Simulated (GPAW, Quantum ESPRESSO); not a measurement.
# KTaO3 (Pm-3m): the O K absorption edge, part 5 of 6

Aim: the O K edge of KTaO3 (Pm-3m) by two routes, a Lanczos recursion (XSpectra) and a sum over empty bands (GPAW), to see which features are robust.

Quantum ESPRESSO 7.5 and GPAW 26.7.0; core-hole supercells, plane-wave PAW PBE.

So far. Step 12 (Ground state of the crystal (GPAW)): The mesh shows a gap of 2.18 eV, so the hole is first treated in a charged cell, without the excited electron. Step 13 (Spectrum without a core hole, O atom 3 (GPAW)): Main maxima below 24 eV (height): 2.7 eV (1.98), 9.0 eV (2.17), 13.5 eV (1.60) and 21.2 eV (1.00). 

## Step 15: Spectrum with FCH, O atom 3 (GPAW)

Level of this step: X-ray absorption from dipole matrix elements to empty bands, plane-wave PAW PBE (GPAW).

The holes are 6.9 Å apart. The excited electron is left out and a uniform background balances the charge. After the field has converged, empty bands are computed with the density fixed and the dipole matrix elements are summed.

The input, xas.py:

```python
import numpy as np
from ase import Atoms
from ase.parallel import parprint, paropen
from gpaw import GPAW, PW, FermiDirac, Mixer, MixerDif, setup_paths
from gpaw.test import gen
setup_paths.insert(0, '.')
gen('O', name='fch1s', xcname='PBE', corehole=(1, 0, 1), write_xml=True)
from gpaw.mpi import world
world.barrier()

atoms = Atoms('Ta4K4O12',
    cell=[[3.9883, 3.9883, 3.9883],
     [-3.9883, 3.9883, -3.9883],
     [-3.9883, 3.9883, 3.9883]],
    scaled_positions=[[0, 0, 0],
     [0.5, 0.5, 0],
     [0, 0.5, 0.5],
     [0.5, 0, 0.5],
     [0.5, 0, 0],
     [0, 0.5, 0],
     [0.5, 0.5, 0.5],
     [0, 0, 0.5],
     [0, 0.75, 0.25],
     [0.5, 0.25, 0.25],
     [0, 0.25, 0.75],
     [0.5, 0.75, 0.75],
     [0.25, 0.25, 0],
     [0.75, 0.75, 0],
     [0.25, 0.75, 0.5],
     [0.75, 0.25, 0.5],
     [0.25, 0, 0.75],
     [0.75, 0.5, 0.75],
     [0.25, 0.5, 0.25],
     [0.75, 0, 0.25]],
    pbc=True)
atoms.calc = calc = GPAW(legacy_gpaw=True, mode=PW(500, force_complex_dtype=True), xc='PBE', setups={8: 'fch1s'},
    kpts={'size': (3, 3, 3), 'gamma': True}, occupations=FermiDirac(0.02),
    charge=0, mixer=Mixer(0.1, 5, 50), maxiter=150,
    convergence={'density': 0.0001, 'eigenstates': 1e-6}, txt='scf.txt')
energy = atoms.get_potential_energy() + calc.get_reference_energy()
ef = calc.get_fermi_level()
out = dict(energy=energy, fermi=ef, forces=atoms.get_forces().tolist())
parprint(f'all-electron energy {energy:.4f} eV, Fermi level {ef:.4f} eV')
ev = np.array([[calc.get_eigenvalues(k, s) for k in range(len(calc.get_ibz_k_points()))] for s in range(calc.get_number_of_spins())])
out['homo'], out['lumo'], out['counts'] = ev[ev < ef].max(), ev[ev > ef].min(), sorted(set((ev < ef).sum((0, 2)).tolist()))
out['filled'] = (ev[:, 0] < ef).sum(1).tolist()

from ase.units import Ha
from gpaw.xas import dipole_matrix_elements
nb = int(calc.get_number_of_electrons() / 2) + 174
top, nb = nb, nb + 8 + nb // 12
nscf = calc.fixed_density(kpts={'size': (4, 4, 4), 'gamma': True}, nbands=nb,
    convergence={'bands': top, 'eigenstates': 5e-3}, maxiter=60, txt='nscf.txt')
cell = atoms.cell.array
ops = [cell.T @ U.T @ np.linalg.inv(cell.T) for U in nscf.wfs.kd.symmetry.op_scc]
filled = [80]  # bands filled in the ground state, by spin
E = np.arange(-6, 34, 0.1)
fwhm = np.interp(E, [4, 25], [0.9, 3.5])
Y, X, zero, highest = 0, 0, 1e9, 1e9
for spin in range(nscf.get_number_of_spins()):
    wfs = nscf.wfs
    mine = wfs.bd.get_slice()  # this rank's bands
    A = dipole_matrix_elements(wfs.setups[8])
    eps = np.zeros((wfs.kd.nibzkpts, nb))
    d = np.zeros((3, A.shape[1], wfs.kd.nibzkpts, nb), complex)
    for kpt in wfs.kpt_u:
        if kpt.s == spin and 8 in kpt.P_ani:
            eps[kpt.k, mine] = kpt.eps_n * Ha
            d[:, :, kpt.k, mine] = (kpt.weight * wfs.nspins / 2) ** 0.5 * np.inner(A, kpt.P_ani[8])
    world.sum(eps)
    world.sum(d)
    T = np.einsum('amkn,bmkn->abkn', d, d.conj()).real
    T = sum(np.einsum('ai,ijkn,bj->abkn', R, T, R) for R in ops) / len(ops)
    empty = np.ones_like(eps, bool) & (np.arange(nb) >= filled[spin])
    zero, highest = min(zero, eps[empty].min()), min(highest, eps[:, top - 1].min())
    lines = [(eps, T, empty)] if spin == 0 else lines + [(eps, T, empty)]
for eps, T, empty in lines:
    f = np.einsum('aakn->akn', T).reshape(3, -1)
    x = eps.ravel() - zero
    w = np.interp(x, E, fwhm) / 2.35482
    g = np.exp(-0.5 * ((E[:, None] - x) / w) ** 2) / (w * (2 * np.pi) ** 0.5)
    Y = Y + (f * empty.ravel()) @ g.T
    X = X + (f * ~empty.ravel()) @ g.T
out.update(E=E.round(2).tolist(), xas=Y.tolist(), xes=X.tolist(), zero=zero, valid=highest - zero, nk=len(eps), nb=nb)
for i in range(0, len(E), 10):
    parprint(f'{E[i]:7.2f}', *(f'{v:10.3e}' for v in Y[:, i]))
import json
with paropen('out.json', 'w') as f:
    json.dump(out, f)
```

The run is started by

```
> OMP_NUM_THREADS=1 mpirun -n 4 gpaw python xas.py
```

Numbers of over 12 decimals in the logs are rounded to 6 here.

Log:

```text
Input parameters:
  convergence: {density: 0.0001,
                eigenstates: 1e-06}
  kpts: {gamma: True,
         size: (3, 3, 3)}
  maxiter: 150
  mixer: {backend: pulay,
          beta: 0.1,
          method: separate,
          nmaxold: 5,
          weight: 50}
  mode: {ecut: 500.0,
         force_complex_dtype: True,
         name: pw}
  occupations: {fixmagmom: False,
                name: fermi-dirac,
                width: 0.02}
  setups: {8: fch1s}
  xc: PBE

Initialize ...

[... PAW data sets ...]

Reference energy: -1786154.207159  # eV

Spin-paired calculation

[... convergence settings ...]
Symmetries present (total): 8
  [... symmetry matrices ...]

27 k-points: 3 x 3 x 3 Monkhorst-Pack grid
6 k-points in the irreducible part of the Brillouin zone
       k-points in crystal coordinates                weights
   0:     0.00000000    0.00000000    0.00000000          1/27
   1:     0.33333333   -0.33333333    0.33333333          2/27
   2:     0.33333333    0.00000000    0.00000000          4/27
   3:     0.33333333    0.00000000    0.33333333          8/27
   4:     0.33333333    0.33333333    0.00000000          8/27
   5:     0.33333333    0.33333333    0.33333333          4/27

Wave functions: Plane wave expansion
  Cutoff energy: 500.000 eV
  Number of coefficients (min, max): 6438, 6459
  Pulay-stress correction: 0.000000 eV/Ang^3 (de/decut=0.000000)
  Using FFTW library
  Wavefunction extrapolation:
    Improved wavefunction reuse through dual PAW basis

Occupation numbers: Fermi-Dirac:
  width: 0.0200  # eV

Eigensolver
   Davidson(niter=2)

Densities:
  Coarse grid: 36*36*36 grid
  Fine grid: 72*72*72 grid
  Total Charge: 1.000000

Density mixing:
  Method: separate
  Backend: pulay
  Linear mixing parameter: 0.1
  old densities: 5
  Width of damping distribution: 1.1
  Damping of long wavelength oscillations: 50

[... Hamiltonian set-up ...]
Number of atoms: 20
Number of atomic orbitals: 120
Number of bands in calculation: 100
Number of valence electrons: 160
Bands to converge: occupied

... initialized

Initializing position-dependent things.

Density initialized from atomic densities
Creating initial wave functions:
  100 bands from LCAO basis set

                 O
                     O
            O  O   Ta   O
                K
          O        O
             K         K
           O         O
          Ta   O   Ta
                  O
          O      Ta
             K

Atomic positions and initial magnetic moments

Positions:
   0 Ta     0.000000    0.000000    0.000000    ( 0.0000,  0.0000,  0.0000)
   1 Ta     0.000000    3.988300    0.000000    ( 0.0000,  0.0000,  0.0000)
   2 Ta    -3.988300    3.988300    0.000000    ( 0.0000,  0.0000,  0.0000)
   3 Ta     0.000000    3.988300    3.988300    ( 0.0000,  0.0000,  0.0000)
   4 K      1.994150    1.994150    1.994150    ( 0.0000,  0.0000,  0.0000)
   5 K     -1.994150    1.994150   -1.994150    ( 0.0000,  0.0000,  0.0000)
   6 K     -1.994150    5.982450    1.994150    ( 0.0000,  0.0000,  0.0000)
[...]
17 O     -1.994150    7.976600    3.988300    ( 0.0000,  0.0000,  0.0000)
  18 O     -1.994150    3.988300    0.000000    ( 0.0000,  0.0000,  0.0000)
  19 O      1.994150    3.988300    3.988300    ( 0.0000,  0.0000,  0.0000)

Unit cell:
           periodic     x           y           z      points  spacing
  1. axis:    yes    3.988300    3.988300    3.988300    36     0.1567
  2. axis:    yes   -3.988300    3.988300   -3.988300    36     0.1567
  3. axis:    yes   -3.988300    3.988300    3.988300    36     0.1567

  Lengths:   6.907938   6.907938   6.907938
  Angles:   70.528779  70.528779 109.471221

Effective grid spacing dv^(1/3) = 0.1759

iter:   1  -205.972553
iter:   2  -192.846596   -0.81  -0.95
iter:   3  -179.288629   -0.20  -1.06
iter:   4  -179.513900   -1.47  -1.42
iter:   5  -179.036647   -1.40  -1.45
iter:   6  -179.025318   -1.58  -1.79
iter:   7  -178.892612   -2.16  -2.00
iter:   8  -178.885063   -2.84  -2.39
iter:   9  -178.872389c  -3.48  -2.57
iter:  10  -178.870555c  -3.89  -2.87
iter:  11  -178.869727c  -4.68  -2.99
iter:  12  -178.869599c  -5.16  -3.22
iter:  13  -178.869385c  -5.08  -3.29
iter:  14  -178.869368c  -5.50  -3.36
iter:  15  -178.869402c  -6.14c -3.48
iter:  16  -178.869405c  -6.71c -3.63
iter:  17  -178.869399c  -5.84  -3.80
iter:  18  -178.869399c  -7.02c -4.35c

Converged after 18 iterations.

Dipole moment: (-0.000000, 0.000000, -0.465905) |e|*Ang

Energy contributions relative to reference atoms: (reference = -1786154.207159)

Kinetic:        +93.156504
Potential:     -128.808619
External:        +0.000000
XC:            -141.283144
Entropy (-ST):   -0.000000
Local:           -1.934141
SIC:             +0.000000
--------------------------
Free energy:   -178.869399
Extrapolated:  -178.869399

Showing only first 2 kpts
 Kpt  Band  Eigenvalues  Occupancy
  0    78      5.25822    2.00000
  0    79      5.46688    2.00000
  0    80      7.50269    0.00000
  0    81      7.50280    0.00000

  1    78      5.03288    2.00000
  1    79      5.49481    2.00000
  1    80      7.72613    0.00000
[...]
Fermi level: 6.17315

Gap: 2.008 eV
Transition (v -> c):
  (s=0, k=1, n=79, [0.33, -0.33, 0.33]) -> (s=0, k=0, n=80, [0.00, 0.00, 0.00])
Direct/indirect transitions are different
Direct gap: 2.036 eV
Transition at: (s=0, k=0, n=79, [0.00, 0.00, 0.00])

Forces in eV/Ang:
  0 Ta   -0.00000    0.00000   -4.88789
  1 Ta    0.00000    0.00000    0.00000
  2 Ta    0.00000    0.00000    4.88789
  3 Ta    0.00000    0.00000    0.00000
  4 K     0.20262    0.20262   -0.00000
  5 K     0.20262   -0.20262   -0.00000
  6 K    -0.20262   -0.20262   -0.00000
[...]
17 O     0.78130    0.00000   -0.40926
 18 O    -0.78130   -0.00000   -0.40926
 19 O     0.78130    0.00000    0.40926
Scalar-relativistic atomic PBE calculation for O (Oxygen, Z=8)
Core hole in 1s state (1s occupation: 1.0)
300 radial gridpoints.
|------------------------------------------------|
|------------------------------------------------|
[... the atom generator's iteration count ...]

Energy contributions:
-------------------------
Kinetic:      +54.482386
XC:            -6.221029
Potential:   -102.872811
-------------------------
Total:        -54.611454

state      eigenvalue         ekin         rmax
-----------------------------------------------
1s^1.0 :   -21.894578    30.998381        0.126
2s^2.0 :    -1.608483     4.112072        0.796
2p^4.0 :    -1.062351     3.814965        0.685
-----------------------------------------------
(units: Bohr and Hartree)

Generating PAW setup
Kinetic energy of the core from tauc = 31.023928
Cutoffs:
rc(s)=1.300
rc(p)=1.130
rc(d)=1.170
rc(vbar)=1.300
rc(comp)=1.260
rc(nct)=1.300

Kinetic energy of the core states: 30.998381
Charge: 1.0
Core electrons: 1.0
Valence electrons: 6.0
Pseudo-core charge: 0.000187
Shape function alpha=6.299
Pseudo-electron charge 5.288669
state    eigenvalue         norm
--------------------------------
2s(2) :    -1.608483     1.066038
*s    :    -0.608483
2p(4) :    -1.062351     0.789101
*p    :    -0.062351
*d    :     0.000000
--------------------------------

Diagonalizing with gridspacing h=0.050

state   all-electron     PAW
-------------------------------
2s:      -1.608483    -1.609927
2p:      -1.062351    -1.068630
*d:                   -0.061610
*f:                   -0.013338
-------------------------------
all-electron energy -1786333.0766 eV, Fermi level 6.1731 eV
[...]
31.00  6.264e-05  6.264e-05  5.823e-05
  32.00  6.371e-05  6.371e-05  7.727e-05
  33.00  6.348e-05  6.348e-05  1.000e-04
```

The O K spectrum, O atom 3, full core hole (charged cell) (energy from the lowest empty level; intensity scaled to a mean of 1 over the first 20 eV):

```
E (eV)  intensity
 -2.00       0.00
 -1.25       0.00
 -0.50       0.00
  0.25       0.12
  1.00       0.56
  1.75       1.12
  2.50       1.83
  3.25       0.37
  4.00       0.28
  4.75       0.60
  5.50       0.81
  6.25       1.39
  7.00       2.26
  7.75       2.75
  8.50       2.20
  9.25       1.52
 10.00       0.95
 10.75       0.78
 11.50       1.01
 12.25       1.24
 13.00       1.25
 13.75       1.04
 14.50       0.74
 15.25       0.48
 16.00       0.33
 16.75       0.33
 17.50       0.42
 18.25       0.60
 19.00       0.81
 19.75       1.01
 20.50       1.11
 21.25       1.06
 22.00       0.87
 22.75       0.64
 23.50       0.46
 24.25       0.35
 25.00       0.31
 25.75       0.34
 26.50       0.43
 27.25       0.57
 28.00       0.71
 28.75       0.83
 29.50       0.92
 30.25       0.98
 31.00       1.05
 31.75       1.14
```

Main maxima below 24 eV (height): 2.4 eV (1.92), 7.7 eV (2.76), 12.7 eV (1.28) and 20.6 eV (1.11). 

The hole costs E(hole) − E(ground) = 530.61 eV, and the lowest empty level of the hole cell on the spectrum's mesh lies at 7.50 eV, which puts the zero at 538.11 eV. With the free-atom term of -8.91 eV for this edge, the photon energy is 529.20 eV.

## Step 16: Excitation energy, O atom 3 (GPAW)

With the excited electron kept in the cell the system stays neutral, and the energy difference is an excitation energy by itself. In a small cell that electron takes up a good share of the lowest empty band, or all of one, which shifts the value from the true onset.

Changed against the first core-hole run: core hole to XCH, with the smearing that suits a partly filled band.

The input, scf.py:

```python
import numpy as np
from ase import Atoms
from ase.parallel import parprint, paropen
from gpaw import GPAW, PW, FermiDirac, Mixer, MixerDif, setup_paths
from gpaw.test import gen
setup_paths.insert(0, '.')
gen('O', name='fch1s', xcname='PBE', corehole=(1, 0, 1), write_xml=True)
from gpaw.mpi import world
world.barrier()

atoms = Atoms('Ta4K4O12',
    cell=[[3.9883, 3.9883, 3.9883],
     [-3.9883, 3.9883, -3.9883],
     [-3.9883, 3.9883, 3.9883]],
    scaled_positions=[[0, 0, 0],
     [0.5, 0.5, 0],
     [0, 0.5, 0.5],
     [0.5, 0, 0.5],
     [0.5, 0, 0],
     [0, 0.5, 0],
     [0.5, 0.5, 0.5],
     [0, 0, 0.5],
     [0, 0.75, 0.25],
     [0.5, 0.25, 0.25],
     [0, 0.25, 0.75],
     [0.5, 0.75, 0.75],
     [0.25, 0.25, 0],
     [0.75, 0.75, 0],
     [0.25, 0.75, 0.5],
     [0.75, 0.25, 0.5],
     [0.25, 0, 0.75],
     [0.75, 0.5, 0.75],
     [0.25, 0.5, 0.25],
     [0.75, 0, 0.25]],
    pbc=True)
atoms.calc = calc = GPAW(legacy_gpaw=True, mode=PW(500, force_complex_dtype=True), xc='PBE', setups={8: 'fch1s'},
    kpts={'size': (3, 3, 3), 'gamma': True}, occupations=FermiDirac(0.04),
    charge=-1, mixer=Mixer(0.1, 5, 50), maxiter=150,
    convergence={'density': 0.0001, 'eigenstates': 1e-6}, txt='scf.txt')
energy = atoms.get_potential_energy() + calc.get_reference_energy()
ef = calc.get_fermi_level()
out = dict(energy=energy, fermi=ef, forces=atoms.get_forces().tolist())
parprint(f'all-electron energy {energy:.4f} eV, Fermi level {ef:.4f} eV')
ev = np.array([[calc.get_eigenvalues(k, s) for k in range(len(calc.get_ibz_k_points()))] for s in range(calc.get_number_of_spins())])
out['homo'], out['lumo'], out['counts'] = ev[ev < ef].max(), ev[ev > ef].min(), sorted(set((ev < ef).sum((0, 2)).tolist()))
out['filled'] = (ev[:, 0] < ef).sum(1).tolist()
import json
with paropen('out.json', 'w') as f:
    json.dump(out, f)
```

The run is started by

```
> OMP_NUM_THREADS=1 mpirun -n 4 gpaw python scf.py
```

Log:

```text
Input parameters:
  charge: -1
  convergence: {density: 0.0001,
                eigenstates: 1e-06}
  kpts: {gamma: True,
         size: (3, 3, 3)}
  maxiter: 150
  mixer: {backend: pulay,
          beta: 0.1,
          method: separate,
          nmaxold: 5,
          weight: 50}
  mode: {ecut: 500.0,
         force_complex_dtype: True,
         name: pw}
  occupations: {fixmagmom: False,
[...]
2s(2) :    -1.608483     1.066038
*s    :    -0.608483
2p(4) :    -1.062351     0.789101
*p    :    -0.062351
*d    :     0.000000
--------------------------------

Diagonalizing with gridspacing h=0.050

state   all-electron     PAW
-------------------------------
2s:      -1.608483    -1.609927
2p:      -1.062351    -1.068630
*d:                   -0.061610
*f:                   -0.013338
-------------------------------
all-electron energy -1786325.1501 eV, Fermi level 8.4272 eV
[key lines of the parts left out:]
Converged after 18 iterations.
Dipole moment: (-0.000000, 0.000000, -0.477842) |e|*Ang
Free energy:   -170.955547
Fermi level: 8.42721
```

Hardware: 4 MPI ranks.

The total-energy difference is 538.54 eV. With the free-atom term of -8.91 eV for this edge, the photon energy is 529.63 eV.

[end of part 5 of 6]

[Banner, clock and machine lines of the logs are left out without a mark of their own.]

[Logs are printed without paths, hosts, clocks, repeated set-up lines and the standing remarks that a program may print on its own settings, such as how far it seeks lower states.]

[Hosts, paths, dates, database ids (printed as entryN), source tags and the programs' standing remarks are cut or masked in the printed files.]

[Lists of maxima count a maximum above −3 eV only where it reaches 4 % of the highest in the window and stands out from its surroundings by 2 % of it (1.5 % where it reaches 55 %); shoulders and weaker maxima are passed over, and of the rest the first, up to two pre-edge ones and the few strongest are named.]
